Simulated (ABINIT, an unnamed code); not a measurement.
# BaF2 (Frankdicksonite): bands and cutoff in G0W0 with ABINIT, part 2 of 2

What does each rung of G0W0 on BaF2 (Frankdicksonite) buy?

ABINIT 10.8.3; LDA and many-body steps on it, plane waves. Known limits of the many-body steps: not at the basis limit; no spin-orbit coupling.

So far. Step 3 (Screening, 4×4×4 mesh, 28 bands, screening to 62.6 eV): Local fields lower ε∞ by 9 %. Step 4 (28 bands, 62.6 eV): The gap on the mesh goes from 6.43 eV to 10.28 eV, a correction of +3.85 eV.

### 6. 67 bands, 114.3 eV

This step: G0W0 on LDA, plane waves, norm-conserving pseudopotentials.

Contents of run.abi:

```
acell 3*1.0 Angstrom
rprim 
  0.000000000000 3.100050000000 3.100050000000
  3.100050000000 0.000000000000 3.100050000000
  3.100050000000 3.100050000000 0.000000000000
ntypat 2
znucl 56 9
natom 3
typat 1 2 2
xred 
  0.000000000000 0.000000000000 0.000000000000
  0.250000000000 0.250000000000 0.250000000000
  0.750000000000 0.750000000000 0.750000000000
pp_dirpath "pseudos"
pseudos "Ba.upf, F.upf"
ecut 36
ngkpt 4 4 4
nshiftk 1
shiftk 0 0 0
kptopt 1
chksymbreak 0
istwfk *1
occopt 1
irdwfk 1
optdriver 4
nband 67
gwcalctyp 0
ecutsigx 36
symsigma 1
nkptgw 2
kptgw 
  -0.2500000000 0.2500000000 0.0000000000
  0.0000000000 0.0000000000 0.0000000000
bdgw 
  11 14
  10 15
ecuteps 4.2
irdscr 1
ppmodel 1
indata_prefix "in"
outdata_prefix "out"
tmpdata_prefix "tmp"
```

On the command line:

```bash
$ OMP_NUM_THREADS=1 mpirun -n 4 abinit run.abi > log
```

What it wrote:

```text
.Version 10.8.3 of ABINIT. v10.8.2 released Aug 2026.

 Symmetries : space group Fm -3 m (#225); Bravais cF (face-center cubic)
[... echo of the input left out ...]
== DATASET  1 ==================================================================
-   mpi_nproc: 4, omp_nthreads: 1 (-1 if OMP is not activated)

--- !DatasetInfo
iteration_state: {dtset: 1, }
dimensions: {natom: 3, nkpt: 8, mband: 67, nsppol: 1, nspinor: 1, nspden: 1, mpw: 4184, }
cutoff_energies: {ecut:  36.0, pawecutdg:  -1.0, }
electrons: {nelect:   2.40000000E+01, charge:   0.00000000E+00, occopt:   1.00000000E+00, tsmear:   1.00000000E-02, }

 SIGMA: Calculation of the GW corrections

 Based on a program developped by R.W. Godby, V. Olevano, G. Onida, and L. Reining.
 Incorporated in ABINIT by V. Olevano, G.-M. Rignanese, and M. Torrent.
.Using double precision arithmetic ; gwpc =  8

[... cell and pseudopotentials left out ...]
--------------------------------------------------------------------------------

 ==== K-mesh for the wavefunctions ====
 Number of points in the irreducible wedge :     8
[... list of points left out ...]
 Together with 48 symmetry operations and time-reversal symmetry
 yields    64 points in the full Brillouin Zone.

 ==== Q-mesh for screening function ====
 Number of points in the irreducible wedge :     8
[... list of points left out ...]
 Together with 48 symmetry operations and time-reversal symmetry
 yields    64 points in the full Brillouin Zone.

 vcoul_init : cutoff-mode = AUXILIARY_FUNCTION
 q-points for optical limit:   1
     1)      0.000010    0.000020    0.000030
 setmesh: FFT mesh size selected  =    45x   45x   45
          total number of points  =        91125

 Number of electrons calculated from density =   24.0000; Expected =   24.0000
[...]
number of omega for Sigma on real axis              0
 max omega for Sigma on real axis  [eV]           0.00
 zcut for avoiding poles [eV]                     0.10

 EPSILON^-1 parameters (SCR file):
 dimension of the eps^-1 matrix on file            169
 dimension of the eps^-1 matrix used               169
 number of plane-waves for wavefunctions          4111
 number of bands                                    67
 number of q-points in IBZ                           8
 number of frequencies                               2
 number of real frequencies                          1
 number of imag frequencies                          1

 matrix elements of self-energy operator (all in [eV])

 Perturbative Calculation

--- !SelfEnergy_ee
iteration_state: {dtset: 1, }
kpoint     : [  -0.250,    0.250,    0.000, ]
spin       : 1
KS_gap     :    7.952
QP_gap     :   11.347
Delta_QP_KS:    3.394
data: !SigmaeeData |
     Band     E0 <VxcDFT>   SigX SigC(E0)      Z dSigC/dE  Sig(E)    E-E0       E
       11   0.027 -20.900 -28.314   5.099   0.796  -0.257 -22.742  -1.842  -1.816
       12   0.362 -21.879 -29.440   5.295   0.793  -0.262 -23.675  -1.796  -1.434
       13   8.314  -9.179  -4.586  -2.777   0.880  -0.136  -7.580   1.598   9.913
[...]
--- !SelfEnergy_ee
iteration_state: {dtset: 1, }
kpoint     : [   0.000,    0.000,    0.000, ]
spin       : 1
KS_gap     :    6.526
QP_gap     :    9.751
Delta_QP_KS:    3.225
data: !SigmaeeData |
     Band     E0 <VxcDFT>   SigX SigC(E0)      Z dSigC/dE  Sig(E)    E-E0       E
[...]
14   9.513 -10.139  -4.705  -3.137   0.877  -0.140  -8.124   2.015  11.528
       15   9.513 -10.139  -4.705  -3.137   0.877  -0.140  -8.124   2.015  11.528

== END DATASET(S) ==============================================================
================================================================================

 -outvars: echo values of variables after computation  --------
           etotal      0.0000000000E+00
            nband          67
             nkpt           8
          spgroup         225
 [... the other variables as echoed above ...]

 Calculation completed.
```

This step gave:

```
G0W0 gap on the points computed              : 9.637 eV
starting gap on the mesh                     : 6.433 eV
k of the valence top                         : -0.25, 0.25, 0
k of the conduction bottom                   : 0, 0, 0
Z at the valence top                         : 0.793
Z at the conduction bottom                   : 0.889
least direct G0W0 gap on the computed points : 9.751 eV
```

Against G0W0 in ABINIT (4×4×4 mesh, 28 bands, screening to 62.6 eV, Godby-Needs plasmon pole), the gap moves by −0.643 eV.

### 7. Screening, 4×4×4 mesh, 147 bands, screening to 176.9 eV

This step: RPA screening on LDA, plane waves, norm-conserving pseudopotentials.

Edit run.abi of step 6 so:

```diff
@@ -24,17 +24,8 @@
 irdwfk 1
-optdriver 4
-nband 67
-gwcalctyp 0
-ecutsigx 36
-symsigma 1
-nkptgw 2
-kptgw 
-  -0.2500000000 0.2500000000 0.0000000000
-  0.0000000000 0.0000000000 0.0000000000
-bdgw 
-  11 14
-  10 15
-ecuteps 4.2
-irdscr 1
-ppmodel 1
+optdriver 3
+nband 147
+ecuteps 6.5
+inclvkb 2
+awtr 1
+symchi 1
 indata_prefix "in"
```

What it wrote:

```text
.Version 10.8.3 of ABINIT. v10.8.2 released Aug 2026.

 Symmetries : space group Fm -3 m (#225); Bravais cF (face-center cubic)
[... echo of the input left out ...]
== DATASET  1 ==================================================================
-   mpi_nproc: 4, omp_nthreads: 1 (-1 if OMP is not activated)

--- !DatasetInfo
iteration_state: {dtset: 1, }
dimensions: {natom: 3, nkpt: 8, mband: 147, nsppol: 1, nspinor: 1, nspden: 1, mpw: 4184, }
cutoff_energies: {ecut:  36.0, pawecutdg:  -1.0, }
[...]
--------------------------------------------------------------------------------
[... chi0 elements left out ...]
 For q-point:  0.000010 0.000020 0.000030
  dielectric constant =   2.3051
  dielectric constant without local fields =   2.5810

  Average fulfillment of the sum rule on Im[epsilon] for q-point    1 :     74.26  [%]
[... wings left out ...]
  q-point number  2        q = ( 0.250000, 0.000000, 0.000000) [r.l.u.]
--------------------------------------------------------------------------------
[... chi0 elements left out ...]
  Average fulfillment of the sum rule on Im[epsilon] for q-point    2 :     84.06  [%]

 [... 6 further q-points ...]
```

This step gave:

- ε∞ with local fields, on this mesh, along the program's q direction: 2.305
- the same without local fields: 2.581
- plasma frequency: 23.57 eV
- plane waves in the screening matrix: 331

### 8. 147 bands, 176.9 eV

This step: G0W0 on LDA, plane waves, norm-conserving pseudopotentials.

Edit run.abi of step 7 so:

```diff
@@ -24,8 +24,17 @@
 irdwfk 1
-optdriver 3
+optdriver 4
 nband 147
+gwcalctyp 0
+ecutsigx 36
+symsigma 1
+nkptgw 2
+kptgw 
+  -0.2500000000 0.2500000000 0.0000000000
+  0.0000000000 0.0000000000 0.0000000000
+bdgw 
+  11 14
+  10 15
 ecuteps 6.5
-inclvkb 2
-awtr 1
-symchi 1
+irdscr 1
+ppmodel 1
 indata_prefix "in"
```

What it wrote:

```text
.Version 10.8.3 of ABINIT. v10.8.2 released Aug 2026.

 Symmetries : space group Fm -3 m (#225); Bravais cF (face-center cubic)
[... echo of the input left out ...]
== DATASET  1 ==================================================================
-   mpi_nproc: 4, omp_nthreads: 1 (-1 if OMP is not activated)

--- !DatasetInfo
iteration_state: {dtset: 1, }
dimensions: {natom: 3, nkpt: 8, mband: 147, nsppol: 1, nspinor: 1, nspden: 1, mpw: 4184, }
cutoff_energies: {ecut:  36.0, pawecutdg:  -1.0, }
[...]
Band     E0 <VxcDFT>   SigX SigC(E0)      Z dSigC/dE  Sig(E)    E-E0       E
[...]
14   9.513 -10.139  -4.705  -3.421   0.873  -0.145  -8.382   1.757  11.270
       15   9.513 -10.139  -4.705  -3.421   0.873  -0.145  -8.382   1.757  11.270

== END DATASET(S) ==============================================================
================================================================================

 -outvars: echo values of variables after computation  --------
           etotal      0.0000000000E+00
            nband         147
             nkpt           8
          spgroup         225
 [... the other variables as echoed above ...]

 Calculation completed.
```

Numbers from this step:

```
G0W0 gap on the points computed              : 9.643 eV
starting gap on the mesh                     : 6.433 eV
k of the valence top                         : -0.25, 0.25, 0
k of the conduction bottom                   : 0, 0, 0
least direct G0W0 gap on the computed points : 9.749 eV
```

Against G0W0 in ABINIT (4×4×4 mesh, 67 bands, screening to 114.3 eV, Godby-Needs plasmon pole), the gap moves by +0.006 eV.

### 9. Side by side

| run | mesh | bands | screening cutoff (eV) | DFT gap (eV) | gap on the mesh (eV) | direct (eV) | ε∞ used |
| --- | --- | --- | --- | --- | --- | --- | --- |
| 28 bands, 62.6 eV | 4×4×4 | 28 | 62.6 | 6.433 | 10.280 | 10.396 | 2.25 |
| 67 bands, 114.3 eV | 4×4×4 | 67 | 114.3 | 6.433 | 9.637 | 9.751 | 2.31 |
| 147 bands, 176.9 eV | 4×4×4 | 147 | 176.9 | 6.433 | 9.643 | 9.749 | 2.31 |

### 10. Results

| Quantity | Value |
| --- | --- |
| 28 bands, 62.6 eV | 10.280 eV |
| 67 bands, 114.3 eV | 9.637 eV |
| 147 bands, 176.9 eV | 9.643 eV |
| known limits | not at the basis limit; no spin-orbit coupling |

From the first rung to the last the gap moves by −0.64 eV. The gap turns back along the series, so no limit is drawn from it. In the G0W0 runs levels were corrected at 2 k points alone, so a gap called «on the mesh» is the least over those, and an edge elsewhere would be missed. The many-body steps are scalar-relativistic: spin-orbit coupling is not in them.

[Paths, hosts, dates, memory and timing lines, banners, echoed tables and standing remarks are left out of the program output.]

[Logs are printed without paths, hosts, clocks, repeated set-up lines and the standing remarks that a program may print on its own settings, such as how far it seeks lower states.]

[Runs of the session that timed out or met a known fault of the program may be left out.]

[Hosts, paths, dates, database ids (printed as entryN), source tags and the programs' standing remarks are cut or masked in the printed files.]

[G0W0 gaps are taken among the corrected bands and points alone; a level outside them can change the order at an edge.]

[Where the unnamed code stands beside ABINIT at settings called matched, ABINIT's density can come from a denser mesh and the files from another edition; pairs whose starting gaps differed by over 0.03 eV were left out, so agreement reads better than it is.]
